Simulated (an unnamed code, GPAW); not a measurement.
# Energy-loss spectra of MoS2 at finite momentum

What would EELS show for MoS2 at finite q? The cell is first relaxed with the unnamed code.

Program: GPAW 26.7.0. Level of theory: DFT, LDA, plane-wave PAW (GPAW data sets), scalar-relativistic, RPA, finite momentum transfer. Results are calculated unless marked as measured.

### 1. Set-up

The cell holds 3 atoms: 1 Mo and 2 S. Its edges and angles: a = 3.169 Å, b = 3.169 Å, c = 30.061 Å, α = 90.0°, β = 90.0°, γ = 120.0°. It derives from MoS2. One layer cut from layered MoS2. Vacuum lies along c. The height across the vacuum is the one that the program set for its solve, not the one typed.

### 2. Relaxation

Spectra hang on bond lengths, so the cell is first brought to its minimum.

This step: DFT, LDA, plane-wave PAW, default files, scalar-relativistic, relaxation (unnamed code).

Input file input.yaml:

```yaml
crystal:
  lattice:
    - [3.169, 0.0, 0.0]
    - [-1.5845, 2.7444345, 0.0]
    - [0.0, 0.0, 19.130296]
  atoms:
    - { symbol: Mo, position: [0.0, 0.0, 0.5] }
    - { symbol: S, position: [0.66666667, 0.33333333, 0.41818485] }
    - { symbol: S, position: [0.66666667, 0.33333333, 0.58181515] }
  periodic: [true, true, false]
kpoints:
  mp_grid: { grid: [8, 8, 1] }
scf:
  occupations: { method: fermi_dirac, width: 0.05 }
hamiltonian:
  xc: lda
output:
  forces: true
  stress: true
  write_density: true
  write_potential: true
  elf: true
  volumetric_format: npy
relax:
  f_tol: 0.02
  max_steps: 50
  cell: {}
```

Run with:

```
$ dft run input.yaml --threads 1 --pin off --max-ram 4096MiB --backend cpu --events-out ev --progress --plain --runs-dir out
```

Numbers of over 12 decimals in the logs are rounded to 6 here.

Output:

```text
[...]
F+E_penalty+E_count = -6584.77724957 eV   max|allowed force component| = 1.013e-2 eV/Å   (the final SCF, on the basis selected at the relaxed cell)
  cell:  # Å, volume = 253.4188 Å³
    - [3.120006, 0.0, 0.0]
    - [-1.560003, 2.702004, 0.0]
    - [0.0, 0.0, 30.060592]
  atoms:
    - { symbol: Mo, position: [-2.4671622953265834e-17, -4.934324549294137e-17, 0.318196] }
    - { symbol: S, position: [0.666667, 0.333333, 0.266524] }
    - { symbol: S, position: [0.666667, 0.333333, 0.369868] }
[key lines of the parts left out:]
SCF converged after 7 iterations
Free energy (F): -6584.777250 eV
Fermi energy:    -5.222067 eV
P = ½ c Tr σ = -0.0248 N/m
```

It took 19 s on 1 thread of Arm Neoverse V2, shared host; peak memory 0.38 GiB.

With the open boundary the program solves in a cell lengthened to 30.1 Å along the normal; volumes below are of that cell.

The steps of the relaxation:

```
step  energy less that of the first step (eV)  largest force component (eV/Å)  volume (Å³)
   1                                   0.0000                          0.5581       261.44
   2                                  -0.0389                          0.0789       252.58
   3                                  -0.0394                          0.0102       253.42
  4*                                  -0.0393                          0.0101       253.42
```

Relaxation steps marked * repeat the geometry before them on a plane-wave basis chosen anew for their cell, so energy and pressure can jump there.

The run keeps the 12 symmetry operations that it works with, so distortions that break them were not tested.

```
cell as run  before  after  change
      a (Å)   3.169  3.120  -1.5 %
      b (Å)   3.169  3.120  -1.5 %
```

The atoms that moved most (Å, along periodic axes as changes of fractional coordinates times the final cell, across vacuum about the mean position):

```
atom     dx     dy      dz  length
  S3  0.000  0.000  -0.012   0.012
  S2  0.000  0.000   0.012   0.012
```

The relaxed structure:

```cif
data_structure
_symmetry_space_group_name_H-M 'P 1'
_symmetry_Int_Tables_number 1
_cell_length_a 3.1200
_cell_length_b 3.1200
_cell_length_c 30.0606
_cell_angle_alpha 90.000
_cell_angle_beta 90.000
_cell_angle_gamma 120.000
_cell_volume 253.42
loop_
_atom_site_label
_atom_site_type_symbol
_atom_site_fract_x
_atom_site_fract_y
_atom_site_fract_z
_atom_site_occupancy
Mo1 Mo 0.00000 0.00000 0.31820 1
S2 S 0.66667 0.33333 0.26652 1
S3 S 0.66667 0.33333 0.36987 1
```

The relaxation ends with a largest force component of 0.010 eV/Å.

### 3. Ground state

The self-consistent density comes first; it also tells whether there is a gap, which decides the occupations and the need for a Drude term.

This step: DFT, LDA, plane-wave PAW (GPAW data sets), scalar-relativistic, ground state (GPAW 26.7.0).

The cell differs from the one that the last finished run ended in (c 30.061 → 19.130 Å).

Input file gs.py:

```python
from ase import Atoms
from ase.dft.bandgap import bandgap
from gpaw import GPAW, PW, FermiDirac

atoms = Atoms(['Mo', 'S', 'S'],
              cell=[[3.12000556, 0.00000000, 0.00000000],
                    [-1.56000278, 2.70200407, 0.00000000],
                    [0.00000000, 0.00000000, 19.13029600]],
              scaled_positions=[[1.00000000, 1.00000000, 0.50000000],
                                [0.66666667, 0.33333333, 0.41880454],
                                [0.66666667, 0.33333333, 0.58119546]],
              pbc=[True, True, False])
atoms.calc = GPAW(mode=PW(500), xc='LDA', kpts={'size': (8, 8, 1), 'gamma': True},
                  occupations=FermiDirac(0.05), maxiter=150, txt='gs.txt')
print('energy (eV)', atoms.get_potential_energy())
print('Fermi level (eV)', atoms.calc.get_fermi_level())
print('valence electrons', atoms.calc.get_number_of_electrons())
print('gap (eV)', bandgap(atoms.calc, output=None)[0])
print('direct gap (eV)', bandgap(atoms.calc, direct=True, output=None)[0])
atoms.calc.write('gs.gpw')
```

Run with:

```
$ OMP_NUM_THREADS=1 python gs.py
```

Output:

```text
__  _  _
 | _ |_)|_||  |
 |__||  | ||/\| - 26.7.0

Versions:
  Python: 3.12.14
  ASE:    3.29.0
  Numpy:  2.5.5
  Scipy:  1.18.1
  Libxc:  7.0.0

Input parameters:
  mode=PW(ecut=500.0),
  kpts=MonkhorstPack(size=(8, 8, 1), gamma=True),
  maxiter=150,
  occupations=Occupations(name='fermi-dirac', width=0.05, fixmagmom=False),
  xc=XC(name='LDA')

Diagonalizing LCAO Hamiltonian
Converting LCAO to pw mode

       S
[...]
|         18 |         4.108 |     0.000 |
|         19 |         4.689 |     0.000 |

Gap: 2.136 eV
Transition (v -> c):
  (s=0, k=0, n=12, [0.00, 0.00, 0.00]) -> (s=0, k=16, n=13, [0.38, 0.38, 0.00])
Direct/indirect transitions are different
Direct gap: 2.162 eV
Transition at: (s=0, k=12, n=12, [0.25, 0.38, 0.00])
vacuum-level: 4.453  # V

--- standard output ---
energy (eV) -24.745273
Fermi level (eV) -0.775703
valence electrons 26.0
gap (eV) 2.136403
direct gap (eV) 2.162395
[key lines of the parts left out:]
Converged in 10 steps
Free energy:     -24.745273
dipole moment: (-2.212054, -12.233068, 0.000006)  # |e|*Ang
```

Read-outs, printed or worked out from the files:

* energy: -24.75 eV
* Fermi energy: -0.7757 eV
* gap on the k-mesh: 2.136 eV
* direct gap on the mesh: 2.162 eV
* electrons: 26

There is a gap, 2.14 eV on this mesh (points off the mesh can give less).

### 4. Bands for the response

At the fixed density, many empty bands are solved on the mesh of the response, since the spectrum sums over them.

This step: DFT, LDA, plane-wave PAW (GPAW data sets), scalar-relativistic, bands at fixed density (GPAW 26.7.0).

Input file nscf.py:

```python
from ase.dft.bandgap import bandgap
from gpaw import GPAW, FermiDirac

calc = GPAW('gs.gpw').fixed_density(kpts={'size': (24, 24, 1), 'gamma': True}, nbands=51, convergence={'bands': 45},
                                    occupations=FermiDirac(0.001), txt='nscf.txt')
print('gap (eV)', bandgap(calc, output=None)[0])
print('direct gap (eV)', bandgap(calc, direct=True, output=None)[0])
print('top band over the Fermi level (eV)', min(calc.get_eigenvalues(kpt=k)[44] for k in range(len(calc.get_ibz_k_points()))) - calc.get_fermi_level())
calc.write('full.gpw', mode='all')
```

Run with:

```
$ OMP_NUM_THREADS=1 python nscf.py
```

Output:

```text
Diagonalizing LCAO Hamiltonian
Converting LCAO to pw mode
convergence criteria:
- Maximum integral of absolute [eigenst]ate change: 4e-08 eV^2 / valence electron
maximum number of iterations: 150

SCF iterations
|iter     |      energy | eigst |  dens |
|iter:   1||             | +3.43 |       |
|iter:   2||             | +2.08 |       |
|iter:   3||             | +1.19 |       |
[...]
|iter:  14||             | -6.70 |       |
|iter:  15||             | -7.07 |       |
|iter:  16||             | -7.45c|       |
SCF steps: 16
  __  _  _
 | _ |_)|_||  |
 |__||  | ||/\| - 26.7.0

Versions:
  Python: 3.12.14
  ASE:    3.29.0
  Numpy:  2.5.5
  Scipy:  1.18.1
  Libxc:  7.0.0

Input parameters:
  mode=PW(ecut=500.0),
  convergence={'bands': 45},
  gpts=array([ 18,  18, 100]),
  kpts=MonkhorstPack(size=(24, 24, 1), gamma=True),
  maxiter=150,
  nbands=51,
  occupations=Occupations(name='fermi-dirac', width=0.001, fixmagmom=False),
  parallel={},
  xc=XC(name='LDA')

--- standard output ---
gap (eV) 1.846895
direct gap (eV) 1.846895
top band over the Fermi level (eV) 17.633736
```

Read-outs, printed or worked out from the files:

* gap on the k-mesh: 1.847 eV
* direct gap on the mesh: 1.847 eV

### 5. Loss at finite momentum

At finite momentum transfer the loss function −Im 1/ε shows plasmons and single-particle transitions.

This step: DFT, LDA, plane-wave PAW (GPAW data sets), scalar-relativistic, RPA, finite momentum transfer (GPAW 26.7.0).

Input file eels.py:

```python
import numpy as np
from gpaw.response.df import DielectricFunction

df = DielectricFunction('full.gpw', frequencies={'type': 'nonlinear', 'domega0': 0.03, 'omega2': 8},
                        ecut=80,
                        eta=0.1,
                        nbands=45,
                        truncation='2D',
                        txt='df.txt')
for i, q_c in enumerate([[0.0000000000, 0.0416666667, 0.0000000000], [0.0000000000, 0.0833333333, 0.0000000000], [0.0000000000, 0.2083333333, 0.0000000000], [0.0000000000, 0.3333333333, 0.0000000000], [0.0000000000, 0.5000000000, 0.0000000000]]):
    df.get_eels_spectrum(xc='RPA', q_c=np.array(q_c), filename=f'eels_{i}.csv')
```

Run with:

```
$ OMP_NUM_THREADS=1 python eels.py
```

Output:

```text
Using integrator: PointIntegrator
NonLinearFrequencyDescriptor(from 0.000 to 86.247 eV, 527 points)
Nonperiodic BCs:  [False False  True]
Using integrator: PointIntegrator
NonLinearFrequencyDescriptor(from 0.000 to 86.247 eV, 527 points)
Nonperiodic BCs:  [False False  True]

Calculating chi0 body with:
    Ground state adapter containing:
    Number of spins: 1
    Number of kpoints: 576
    Number of irreducible kpoints: 157
    Number of completely occupied states: 13
    Number of partially occupied states: 13

    Linear response parametrization:
    q_c: [0.0, 0.0416666667, 0.0]
    Number of frequency points: 527
    Planewave cutoff: 80.0
    Number of bands: 45
    Number of planewaves: 256
    Broadening (eta): 0.1

Integrating chi0 body.

Symmetries of q_c:
    Direct symmetries (Uq -> q): 4
    Indirect symmetries (TUq -> q): 0
In total 4 allowed symmetries.

300 groups of equivalent kpoints. 47.916667% reduction.

Integral kind: spectral function
```

This step gave:

| Quantity | Value |
| --- | --- |
| centre of weight of the strongest loss peak in the window | 13.42 eV |

The loss function −Im 1/ε(q,E) has structure finer than the step of the table below, so its rows give means over 0.5 eV, whole bins alone (the curve runs from 0 to 17.6 eV). Peaks (eV: height): q = 0.10 Å⁻¹ 7.44: 1.50, 8.33: 1.49, 13.00: 1.54, 14.22: 1.45; q = 0.19 Å⁻¹ 8.52: 0.780, 16.44: 1.27; q = 0.48 Å⁻¹ 9.02: 0.350, 16.85: 0.578; q = 0.78 Å⁻¹ 9.62: 0.239, 16.75: 0.298; q = 1.16 Å⁻¹ 6.60: 0.0878, 9.68: 0.168.

The momentum lies along (0.00, 1.00, 0.00); shown as far as the bands summed reach, 18 eV; for a sheet the height is as the program scales it. Loss function −Im 1/ε(q,E) against energy loss; means over each step:

```
energy loss (eV)  q = 0.10 Å⁻¹  q = 0.19 Å⁻¹  q = 0.48 Å⁻¹  q = 0.78 Å⁻¹  q = 1.16 Å⁻¹
             0.5       0.00209        9.4e-4        4.2e-4        3.0e-4        1.9e-4
             1.0       0.00468       0.00205        9.2e-4        6.6e-4        4.1e-4
             1.5       0.00985       0.00391       0.00172       0.00127        7.3e-4
             2.0        0.0408        0.0137       0.00542       0.00420       0.00164
             2.5        0.0665        0.0347        0.0209        0.0175       0.00679
             3.0         0.141        0.0616        0.0320        0.0240        0.0191
             3.5         0.242        0.0942        0.0446        0.0326        0.0192
             4.0         0.362         0.138        0.0529        0.0432        0.0236
             4.5         0.391         0.152        0.0637        0.0425        0.0319
             5.0         0.537         0.196        0.0702        0.0510        0.0325
             5.5         0.711         0.275        0.0927        0.0511        0.0346
             6.0         0.691         0.280         0.106        0.0668        0.0423
             6.5         0.727         0.270        0.0988        0.0765        0.0756
             7.0          1.02         0.374         0.140        0.0881        0.0696
             7.5          1.36         0.519         0.162        0.0908        0.0628
             8.0          1.30         0.580         0.173        0.0985        0.0698
             8.5          1.21         0.728         0.249         0.139        0.0810
             9.0         0.835         0.575         0.338         0.201        0.0963
             9.5         0.821         0.467         0.288         0.230         0.139
            10.0         0.698         0.431         0.185         0.175         0.132
            10.5         0.686         0.372         0.173         0.130         0.103
            11.0         0.938         0.427         0.192         0.126        0.0993
            11.5          1.26         0.541         0.192         0.126        0.0945
            12.0          1.27         0.626         0.203         0.135        0.0896
            12.5          1.46         0.697         0.237         0.147         0.101
            13.0          1.45         0.865         0.263         0.146         0.120
            13.5          1.26         0.888         0.294         0.164         0.115
            14.0          1.36         0.906         0.336         0.176         0.125
            14.5          1.32          1.07         0.348         0.201         0.121
            15.0          1.16          1.05         0.366         0.202         0.128
            15.5          1.08          1.10         0.403         0.218         0.136
            16.0         0.955          1.12         0.457         0.253         0.136
            16.5         0.860          1.22         0.527         0.287         0.163
            17.0         0.553         0.894         0.531         0.282         0.172
```

### 6. Results

```yaml
centre_of_weight_of_the_strongest_loss_peak_in_the_window: 13.4 eV
```

In words: At q = 0.10 Å⁻¹ the loss function has distinct maxima near 7.4 eV, 8.3 eV, 13.0 eV and 14.2 eV. Heights and fine structure depend on the k-mesh and the broadening typed. The window ends at 18 eV, and stronger loss can lie above it. Excitons are missing, and the LDA gap sets the onset of loss too low as a rule. Besides steps told in other documents, this task had 1 run with a known fault of program or setting; those not told in a step above aren't shown.

[Machine, clock and banner lines and Python warnings are left out of the logs.]

[Logs are printed without paths, hosts, clocks, repeated set-up lines and the standing remarks that a program may print on its own settings, such as how far it seeks lower states.]

[Hosts, paths, dates, database ids (printed as entryN), source tags and the programs' standing remarks are cut or masked in the printed files.]
